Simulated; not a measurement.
Entries from a set of simulations; values are calculated unless marked as measured. Some values are withheld and marked by numbers in brackets.

```
Optical response of a layer of BeVCl2O (model structure)
1.0
     4.46201    0.00000    0.00000
     0.00000    3.15281    0.00000
     0.00000    0.00000   29.90473
V Cl O Be
1 2 1 1
Direct
  0.51198 0.00000 0.33091
  0.50592 0.50000 0.39019
  0.43988 0.50000 0.26529
  0.99401 0.00000 0.31647
  0.04556 0.50000 0.30630
# method: DFT, PBE+U, plane-wave PAW, default files, scalar-relativistic, independent-particle optical response without local fields (and 2 further levels or steps)
# program: unnamed code
# settings of one run: response mesh 8×12×1, line width 0.1 eV, cutoff 420 eV, Gaussian occupations, smearing width 0.02 eV, geometry relaxed, collinear spin, starting moments 2 0 0 0 0 μB
# cost: 3 runs, 14 min in all on 4 threads of AMD EPYC 7R43, shared host (the runs of this entry)
# notes: Values taken over the cell’s volume include its vacuum. The program’s warnings: optics gap not shown off mesh and slab cell height set. Excitons and phonon-assisted transitions are missing, and so are local fields. The magnetic state comes from one start and need not be the lowest.
# gap on the path: 2.51 eV
# static polarisability along x: 1.34 Å
# onset (0.5 % absorbance, or the direct gap if higher): [1]
# strongest absorbance peak: 7.96 eV
# peak absorbance: 13.6 %
```

Fill in the bracketed values.

[1] onset (0.5 % absorbance, or the direct gap if higher) (BeVCl2O (model structure)): 3.75 eV. The absorbance passes 0.5 % only at 3.75 eV, 1.20 eV above the least direct gap: the lowest transitions are weak or forbidden for this polarisation, or few states take part.

[Logs are printed without paths, hosts, clocks, repeated set-up lines and the standing remarks that a program may print on its own settings, such as how far it seeks lower states.]

[Hosts, paths, dates, database ids (printed as entryN), source tags and the programs' standing remarks are cut or masked in the printed files.]
